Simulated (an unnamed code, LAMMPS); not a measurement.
# Ca2+ FSI- in a fluorinated ether (TTE) and sulfolane at 330 K (167 atoms): cheaper and dearer calculations compared

Aim: see how far forces, energy, pressure and gap of Ca2+ FSI- in a fluorinated ether (TTE) and sulfolane at 330 K (167 atoms) move when the settings change, and what each change costs. A setting counts as converged where the r.m.s. difference of forces stays under 1 % of the r.m.s. force.

Method: Kohn-Sham DFT, PBE+D3(BJ), PAW (set soft_2), plane waves, in the unnamed code.

## 1. The starting structure

The cell holds 167 atoms: 32 F, 35 C, 29 O, 52 H, 13 S, 4 N and 2 Ca. Its edges and angles: a = 12.977 Å, b = 12.977 Å, c = 12.977 Å, α = 90.0°, β = 90.0°, γ = 90.0°. 3 a fluorinated ether (TTE), 5 sulfolane, 2 Ca2+, 4 FSI- placed at random, at 1.59 g/cm³; overlaps pushed apart, then 10 ps at 550 K with divalent ions of Li, Roberts, Chakravorty and Merz (J. Chem. Theory Comput. 9, 2733 (2013)); MMFF94 bonds, angles, torsions, charges and radii (Halgren, J. Comput. Chem. 17, 490 (1996)) in harmonic and 12-6 forms; charges of ions scaled by 0.8. Snapshot after 30 ps at 330 K and fixed volume.

What the set-up can't give: The network of contacts between molecules at the start is that of the classical potential that made the cell, and needn't be the one that DFT or experiment would give. The density was typed from a rule of thumb and may lie off the real one at this temperature. Only the Γ point is sampled in the main run, in a cell whose shortest periodic width is 13 Å.

## 2. How the cell was made

A classical potential makes the cell.

This step: classical MD, divalent ions of Li, Roberts, Chakravorty and Merz (J. Chem. Theory Comput. 9, 2733 (2013)); MMFF94 bonds, angles, torsions, charges and radii (Halgren, J. Comput. Chem. 17, 490 (1996)) in harmonic and 12-6 forms; charges of ions scaled by 0.8 (LAMMPS 22 Jul 2025 - Update 4).

in.lmp

```
# Ca2+ FSI- in a fluorinated ether (TTE) and sulfolane
units real
atom_style full
boundary p p p
bond_style harmonic
angle_style harmonic
dihedral_style opls
improper_style harmonic
special_bonds lj 0 0 0.5 coul 0 0 0.75
read_data data.lmp
neigh_modify delay 0 every 1 check yes one 4000
comm_modify cutoff 12.0
timestep 0.5
thermo_style custom step time temp pe press density
thermo_modify norm yes
# push overlapping molecules apart
pair_style soft 2.6
pair_coeff * * 0.0
variable a equal ramp(1,60)
fix ad all adapt 1 pair soft a * * v_a
velocity all create 550 406381 mom yes dist gaussian
fix lim all nve/limit 0.03
fix lan all langevin 550 550 50 406382 zero yes
thermo 1000
run 3000 post no
unfix ad
pair_style lj/cut/coul/long 9.0
pair_modify mix arithmetic tail yes
pair_coeff 1 1 0.0801 2.5590   # F
pair_coeff 2 2 0.0678 3.3680   # C
pair_coeff 3 3 0.0763 3.0430   # O
pair_coeff 4 4 0.0216 2.5400   # H
pair_coeff 5 5 0.0763 3.0960   # O
pair_coeff 6 6 0.2681 3.4180   # S
# [... 20 lines left out ...]
compute msd all msd com yes
thermo 7500
fix md all nvt temp 330 330 100
run 30000 post no
print "== T330: mean square displacement over the hold $(c_msd[4]:%.2f) A^2"
unfix md
uncompute msd
write_dump all custom T330.dump id type xs ys zs modify sort id
```

On the command line:

```console
lmp -in in.lmp -log none -nocite
```

Numbers of over 12 decimals in the logs are rounded to 6 here.

The log of the run:

```text
LAMMPS (22 Jul 2025 - Update 4)
Reading data file ...
  orthogonal box = (0 0 0) to (12.97678 12.97678 12.97678)
  167 atoms
  orthogonal box = (0 0 0) to (12.97678 12.97678 12.97678)
  158 bonds
  295 angles
  328 dihedrals
   Step          Time           Temp          PotEng         Press         Density
         0   0              550            0.61966961    -3896.1334      1.5940005
      1000   500            532.54623      1.8740133      17405.427      1.5940005
      2000   1000           521.72893      1.9815552      9107.3021      1.5940005
      3000   1500           594.9301       1.9689203      20191.828      1.5940005
PPPM initialization ...
  G vector (1/distance) = 0.2997321
  grid = 8 8 8
  estimated relative force accuracy = 3.9207995e-05
   Step          Time           Temp          PotEng         Press         Density
[... 14 lines left out ...]
      2000   1000           579.80125     -1.3260063     -760.71345      1.5940005
   Step          Time           Temp          PotEng         Press         Density
      2000   1000           579.80125     -1.3260063     -760.71345      1.5940005
[... 5 lines left out ...]
   Step          Time           Temp          PotEng         Press         Density
[... 4 lines left out ...]
   Step          Time           Temp          PotEng         Press         Density
[... 2 lines left out ...]
     30000   29000          320.17202     -2.1541703     -8328.8474      1.5940005
     37500   36500          348.49476     -2.1514179     -5193.7414      1.5940005
     45000   44000          355.53372     -2.2023717      1854.7467      1.5940005
     47000   46000          333.33168     -2.1875777     -3204.4503      1.5940005
== T330: mean square displacement over the hold 2.21 A^2
```

The input also reads data.lmp (atoms, bonds and types; not printed here).

## 3. Plane-wave single point

The first run fixes the reference, at a cutoff of 420 eV.

input.yaml

```yaml
crystal:
  lattice:
    - [12.97678, 0.0, 0.0]
    - [0.0, 12.97678, 0.0]
    - [0.0, 0.0, 12.97678]
  atoms:
    - { symbol: F, position: [0.44267, 0.98617, 0.66232] }
    - { symbol: C, position: [0.41542, 0.07154, 0.61043] }
    - { symbol: F, position: [0.38009, 0.02888, 0.5177] }
    - { symbol: C, position: [0.33049, 0.13542, 0.66313] }
    - { symbol: F, position: [0.25175, 0.06611, 0.68123] }
    - { symbol: F, position: [0.29063, 0.20403, 0.59676] }
    - { symbol: O, position: [0.34408, 0.18905, 0.7605] }
    - { symbol: C, position: [0.25146, 0.24629, 0.77769] }
    - { symbol: C, position: [0.2339, 0.27629, 0.89163] }
    - { symbol: F, position: [0.13344, 0.28806, 0.91933] }
    - { symbol: F, position: [0.27892, 0.36528, 0.90103] }
    - { symbol: C, position: [0.28197, 0.20364, 0.96912] }
    - { symbol: F, position: [0.28012, 0.24336, 0.06576] }
    - { symbol: F, position: [0.38492, 0.20234, 0.93858] }
    - { symbol: H, position: [0.49002, 0.10381, 0.59552] }
    - { symbol: H, position: [0.27693, 0.3091, 0.7287] }
    - { symbol: H, position: [0.18295, 0.21123, 0.74469] }
    - { symbol: H, position: [0.23959, 0.12516, 0.97535] }
    - { symbol: F, position: [0.66222, 0.80411, 0.00293] }
    - { symbol: C, position: [0.64063, 0.84362, 0.10036] }
    - { symbol: F, position: [0.54932, 0.79455, 0.12602] }
    - { symbol: C, position: [0.73008, 0.81987, 0.16876] }
    - { symbol: F, position: [0.75206, 0.72207, 0.14671] }
    - { symbol: F, position: [0.6989, 0.82135, 0.27026] }
    - { symbol: O, position: [0.82305, 0.88079, 0.15767] }
    - { symbol: C, position: [0.898, 0.86058, 0.23889] }
    - { symbol: C, position: [0.96314, 0.75938, 0.22588] }
    - { symbol: F, position: [0.97634, 0.74172, 0.12431] }
    - { symbol: F, position: [0.92196, 0.66968, 0.25853] }
    - { symbol: C, position: [0.06925, 0.77308, 0.27926] }
    - { symbol: F, position: [0.13236, 0.69107, 0.26132] }
    - { symbol: F, position: [0.0593, 0.78615, 0.38608] }
    [... 129 atom lines left out ...]
    - { symbol: S, position: [0.88429, 0.9604, 0.89547] }
    - { symbol: O, position: [0.96225, 0.90188, 0.8375] }
    - { symbol: O, position: [0.78325, 0.91584, 0.9038] }
    - { symbol: F, position: [0.87288, 0.05926, 0.82298] }
    - { symbol: Ca, position: [0.6507, 0.77136, 0.80672] }
    - { symbol: Ca, position: [0.12793, 0.93598, 0.74342] }
kpoints:
  mp_grid: { grid: [1, 1, 1] }
hamiltonian:
  xc: pbe
  dispersion: d3bj
scf:
  occupations: { method: fixed }
output:
  forces: true
  stress: true
  populations: intrinsic
  dos:
    method: { smearing: { sigma: 0.08 } }
    de: 0.1
    projected: { site_lists: { C: [C], Ca: [Ca], F: [F], H: [H], "N": ["N"] } }
  eigenvalues: true
  write_density: true
  write_potential: true
  volumetric_format: npy
```

On the command line:

```console
dft run input.yaml --threads 4 --pin off --max-ram 8192MiB --backend cpu --events-out ev --progress --plain --runs-dir out
```

The log of the run:

```text
Engine: dft, aarch64-unknown-linux-gnu
Pseudopotentials: kind: paw
Pseudopotential: F, paw, valence charge 7, recommended cutoff 420 eV (normal), F.paw
Pseudopotential: C, paw, valence charge 4, recommended cutoff 420 eV (normal), C.paw
Pseudopotential: O, paw, valence charge 6, recommended cutoff 420 eV (normal), O.paw
Pseudopotential: H, paw, valence charge 1, recommended cutoff 420 eV (normal), H.paw
Pseudopotential: S, paw, valence charge 6, recommended cutoff 420 eV (normal), S.paw
Pseudopotential: N, paw, valence charge 5, recommended cutoff 420 eV (normal), N.paw
Pseudopotential: Ca, paw, valence charge 10, recommended cutoff 420 eV (normal), Ca.paw
[... 5 lines on functional and potentials left out ...]
Crystal: 167 atoms, lattice volume = 2185.248 Å³
Basis set: ecut = 420 eV, 42931 PW (Γ), exchange–correlation on 180×180×180 points (8 copies of the dense FFT grid, shifted against one another)
Bands: 521, of which v1, the nominal top of the filled ones, is band 354 counted from 1 (353 counted from 0)
Symmetry: 1 space group operations
Space group: P1 (ITA 1), of the structure as read, at distance tolerance 1.3e-4 Å
k-points: 1
[... 15 lines on functional and potentials left out ...]
Initial density: superposition of atomic densities (neutral atoms: chi_scale 0, normalization atom), corrected by the library's trained network
Initial wavefunctions: pseudopotential atomic-orbital guess
Functional: x = pbe(κ = 0.804, μ = 0.219515), c = pbe(β = 0.066725)
SCF iter   1: F=—  HF=-68804.290322 eV  |F-HF|=—  |Δ(HF+E_count)|=         —  Δρ=6.30e-3  dr2=1.16e0  ethr=1.77e-3  ⟨swp⟩=6.0  Hψ=1970  notcnv=0  defer=165
preconditioner: auto → Resta (q_TF=auto, 2.261 Å⁻¹)  ε∞=2.6  [insulator: Δε(μ)=4.900 eV  Ē_g=16.248 eV  n_scr=436 (ndim 8)  ℏωp=20.5 eV  f_vac=0.313  ε∞_Penn≈2.6]
SCF iter   2: F=—  HF=-68803.924920 eV  |F-HF|=—  |Δ(HF+E_count)|=   3.65e-1  Δρ=3.15e-3  dr2=2.60e-1  ethr=1.64e-4  ⟨swp⟩=4.0  Hψ=902  notcnv=0  defer=165
SCF iter   3: F=—  HF=-68803.893709 eV  |F-HF|=—  |Δ(HF+E_count)|=   3.12e-2  Δρ=1.35e-3  dr2=8.11e-2  ethr=3.67e-5  ⟨swp⟩=4.0  Hψ=685  notcnv=0  defer=165
SCF iter   4: F=—  HF=-68803.871797 eV  |F-HF|=—  |Δ(HF+E_count)|=   2.19e-2  Δρ=5.22e-4  dr2=9.46e-3  ethr=1.15e-5  ⟨swp⟩=5.0  Hψ=678  notcnv=0  defer=165
SCF iter   5: F=—  HF=-68803.869387 eV  |F-HF|=—  |Δ(HF+E_count)|=   2.41e-3  Δρ=3.90e-4  dr2=3.05e-3  ethr=1.34e-6  ⟨swp⟩=2.0  Hψ=921  notcnv=0  defer=165
SCF iter   6: F=—  HF=-68803.868754 eV  |F-HF|=—  |Δ(HF+E_count)|=   6.33e-4  Δρ=1.38e-4  dr2=4.39e-4  ethr=4.31e-7  ⟨swp⟩=2.0  Hψ=686  notcnv=0  defer=165
SCF iter   7: F=—  HF=-68803.868685 eV  |F-HF|=—  |Δ(HF+E_count)|=   6.91e-5  Δρ=4.71e-5  dr2=5.40e-5  ethr=6.20e-8  ⟨swp⟩=2.0  Hψ=679  notcnv=0  defer=165
SCF iter   8: F=—  HF=-68803.869211 eV  |F-HF|=—  |Δ(HF+E_count)|=   5.26e-4  Δρ=2.06e-5  dr2=1.03e-5  ethr=7.63e-9  ⟨swp⟩=2.0  Hψ=873  notcnv=0  defer=165
SCF iter   9: F=—  HF=-68803.869210 eV  |F-HF|=—  |Δ(HF+E_count)|=   1.32e-6  Δρ=7.38e-6  dr2=1.59e-6  ethr=1.45e-9  ⟨swp⟩=2.0  Hψ=706  notcnv=0  defer=165
SCF iter  10: F=—  HF=-68803.869210 eV  |F-HF|=—  |Δ(HF+E_count)|=   2.86e-7  Δρ=4.70e-6  dr2=4.93e-7  ethr=2.24e-10  ⟨swp⟩=2.0  Hψ=698  notcnv=0  defer=165
SCF iter  11: F=-68803.869210 eV  HF=-68803.869210 eV  |F-HF|=3.29e-8  |Δ(HF+E_count)|=   3.72e-8  Δρ=1.75e-6  dr2=8.38e-8  ethr=1.41e-11  ⟨swp⟩=22.0  Hψ=5570  notcnv=0
SCF 1 converged in 11 iterations: F = -68803.869210 eV  dr2 = 8.38e-8
  greatest PAW one-centre occupation: 0.995 electrons in one spin orbital (limit 2), on the Ca atom at site 166 (counted from 0), in its partial waves of l = 0
WARN: The output density's exchange-correlation potential varies sharply where the density is thin. Do not read a vacuum level from v_tot or v_xc, or from such a field of the output density. On a cell that repeats whose density bears no net charge and no dipole along the vacuum's axis use v_es (v_loc + v_h of the components); [...]
SCF converged after 11 iterations
Free energy (F): -68803.869210 eV
Harris-Foulkes:  -68803.869210 eV  (|F-HF|=3.29e-8)
Internal energy: -68803.869210 eV  (E = F + TS)
E sigma→0 (E₀):  -68803.869210 eV
Fermi energy:    -0.360290 eV
--- Per-component energies (eV) ---
  E_band       = -6475.537289
  E_kinetic    = 18214.743881
  E_local      = -79451.165728  (includes V_loc(G=0)·N_el)
  E_nonlocal   = 5425.555066
  E_hartree    = 31758.358241
  E_xc         = -8616.992548
  E_vxc        = -10472.781772  (∫ρ·V_xc dr)
  E_paw        = -24545.822291  (= ΣΔE_a)
  E_vpaw       = -3708.653008  (= ΣTr[D̂ρ^β])
  E_aug_tail   = 0.065331  (compensation charges beyond the density's cutoff)
  E_ewald      = -11578.146481
  E_disp       = -10.464683  (pairwise vdW)
  E_smearing   = -0.000000  (= −TS)
  E_closure    = -0.000000  (closes the sum)
  Σ components = -68803.869210   (vs F -68803.869210, Δ=0.00e0)
--- Forces (eV/Å), atoms counted from 1 ---
  atom   1  F     -0.41407777    -0.55742275     1.43183188
  atom   2  C      1.41769375    -1.57037084    -0.98152003
  atom   3  F     -0.45908158     1.39650704     0.36766719
  atom   4  C     -0.89873784     1.13600286     2.33619493
  atom   5  F     -0.01848755    -0.84069290    -0.09419640
  atom   6  F      0.20291121     0.03176925    -1.06165775
  atom   7  O      1.18111202    -3.03290165    -2.23108112
  atom   8  C     -0.17433013     0.47560034    -0.60950527
  atom   9  C     -0.15016223    -1.64619251    -0.76949694
  atom  10  F     -0.28258240     0.33391776    -0.82782363
  atom  11  F      1.16318005     3.19326212     0.84477915
  atom  12  C      0.24067638    -1.72237104    -0.01833242
  atom  13  F     -0.12932336     0.45140190     0.38300223
  atom  14  F     -0.48731631    -0.47424194     1.05649200
[...]
atom 166  Ca    -0.25790733    -0.38517018    -0.22112147
  atom 167  Ca    -0.33987432     0.05986267     0.37259465
  max |Σ_I F_I| component: 1.77e-4 eV/Å
--- Stress (GPa, compression-positive) ---
        1.381962      -0.343363      -0.052024
       -0.343362       2.598836      -0.059759
       -0.052024      -0.059759       1.641104
  P = ⅓ Tr σ = 1.8740 GPa (18.740 kbar)
--- Band table (eV) ---
  k-point 0: bands = ["-40.0939", "-39.7377", "-26.8381", "-26.5098", [... 505 levels ...], "10.5738", "10.6068", "10.6233", "10.6594", "10.6778", "10.7165", "10.7970", "10.8178", "10.8305", "10.8662", "10.8938", "10.9339"]
--- intrinsic populations: 167 sites ---
  site symbol       q [e]
     0      F      7.2692
     1      C      3.6222
     2      F      7.2986
[...]
166     Ca      8.2710
  spilling = 0.000000 (of n_electrons = 708.000000)
```

Run time: 50 s. Hardware: 4 threads of Arm Neoverse V2, shared host; peak memory 3.3 GiB.

The program notes that the exchange-correlation potential is rough where the density is thin.

Numbers from this run:

| Property | Result |
| --- | --- |
| free energy | -68803.8692 eV |
| free energy per atom | -411.9992 eV/atom |
| SCF cycles | 11 |
| pressure | 1.874 GPa |
| r.m.s. force component | 0.9686 eV/Å |
| longest force | 4.28 eV/Å |
| Fermi energy | -0.3603 eV |
| gap (highest filled to lowest empty level) | 4.927 eV |

The r.m.s. force component of 0.97 eV/Å and the pressure of 1.9 GPa set the scale for the differences below.

## 4. Cutoff 500 eV

The basis is enlarged, to see how much basis error the reference still holds. It goes from 420 to 500 eV.

input.yaml, as its differences from that of step 3:

```diff
@@ -17,3 +17,3 @@
   stress: true
-  populations: intrinsic
+  populations: true
   dos:
@@ -23,4 +23,3 @@
   eigenvalues: true
-  write_density: true
-  write_potential: true
-  volumetric_format: npy
+basis:
+  ecutwfc: "500 eV"
```

The log of the run:

```text
[...]
Crystal: 167 atoms, lattice volume = 2185.248 Å³
Basis set: ecut = 500 eV, 55467 PW (Γ), exchange–correlation on 192×192×192 points (8 copies of the dense FFT grid, shifted against one another)
Bands: 521, of which v1, the nominal top of the filled ones, is band 354 counted from 1 (353 counted from 0)
Symmetry: 1 space group operations
[...]
k-points: 1
[...]
SCF iter   1: F=—  HF=-68804.802423 eV  |F-HF|=—  |Δ(HF+E_count)|=         —  Δρ=6.39e-3  dr2=1.17e0  ethr=1.77e-3  ⟨swp⟩=6.0  Hψ=2035  notcnv=0  defer=165
[...]
SCF iter  10: F=—  HF=-68804.389209 eV  |F-HF|=—  |Δ(HF+E_count)|=   2.98e-7  Δρ=4.30e-6  dr2=4.27e-7  ethr=2.13e-10  ⟨swp⟩=2.0  Hψ=677  notcnv=0  defer=165
SCF iter  11: F=-68804.389209 eV  HF=-68804.389209 eV  |F-HF|=2.28e-8  |Δ(HF+E_count)|=   6.48e-8  Δρ=1.85e-6  dr2=8.79e-8  ethr=1.41e-11  ⟨swp⟩=19.0  Hψ=4174  notcnv=0
SCF 1 converged in 11 iterations: F = -68804.389209 eV  dr2 = 8.79e-8
[...]
SCF converged after 11 iterations
Free energy (F): -68804.389209 eV
[...]
Internal energy: -68804.389209 eV  (E = F + TS)
E sigma→0 (E₀):  -68804.389209 eV
Fermi energy:    -0.359965 eV
[...]
Σ components = -68804.389209   (vs F -68804.389209, Δ=0.00e0)
--- Forces (eV/Å), atoms counted from 1 ---
  atom   1  F     -0.41475919    -0.55465961     1.42993158
  atom   2  C      1.42797549    -1.57232683    -0.98376302
  atom   3  F     -0.45710283     1.39702764     0.36877722
  atom   4  C     -0.90444826     1.13774136     2.33402376
[...]
atom 167  Ca    -0.34002017     0.05996847     0.37276582
  max |Σ_I F_I| component: 2.14e-4 eV/Å
--- Stress (GPa, compression-positive) ---
        1.375833      -0.344319      -0.050880
       -0.344318       2.592464      -0.058231
       -0.050880      -0.058231       1.633911
  P = ⅓ Tr σ = 1.8674 GPa (18.674 kbar)
--- Band table (eV) ---
[...]
--- Löwdin populations: 167 sites ---
  site symbol       q [e]
     0      F      7.2235
     1      C      3.5369
     2      F      7.2570
[...]
166     Ca      8.2696
  spilling = 0.015468 (of n_electrons = 708.000000)
```

Wall time 60 s (4 threads); peak memory 4 GiB.

Forces differ from the reference by 3.5 meV/Å r.m.s., 0.36 % of their size, within a tolerance of 1 %; the energy by -3.1 meV/atom.

(Part 1 of 3 ends here.)

[Logs are printed without paths, hosts, clocks, repeated set-up lines and the standing remarks that a program may print on its own settings, such as how far it seeks lower states.]

[Hosts, paths, dates, database ids (printed as entryN), source tags and the programs' standing remarks are cut or masked in the printed files.]

[The MMFF94 radii named for the starting cell were scaled by 0.96; in molecules described by MMFF94, hydrogen bound to N, O or S took a small fixed 12-6 site in their place.]
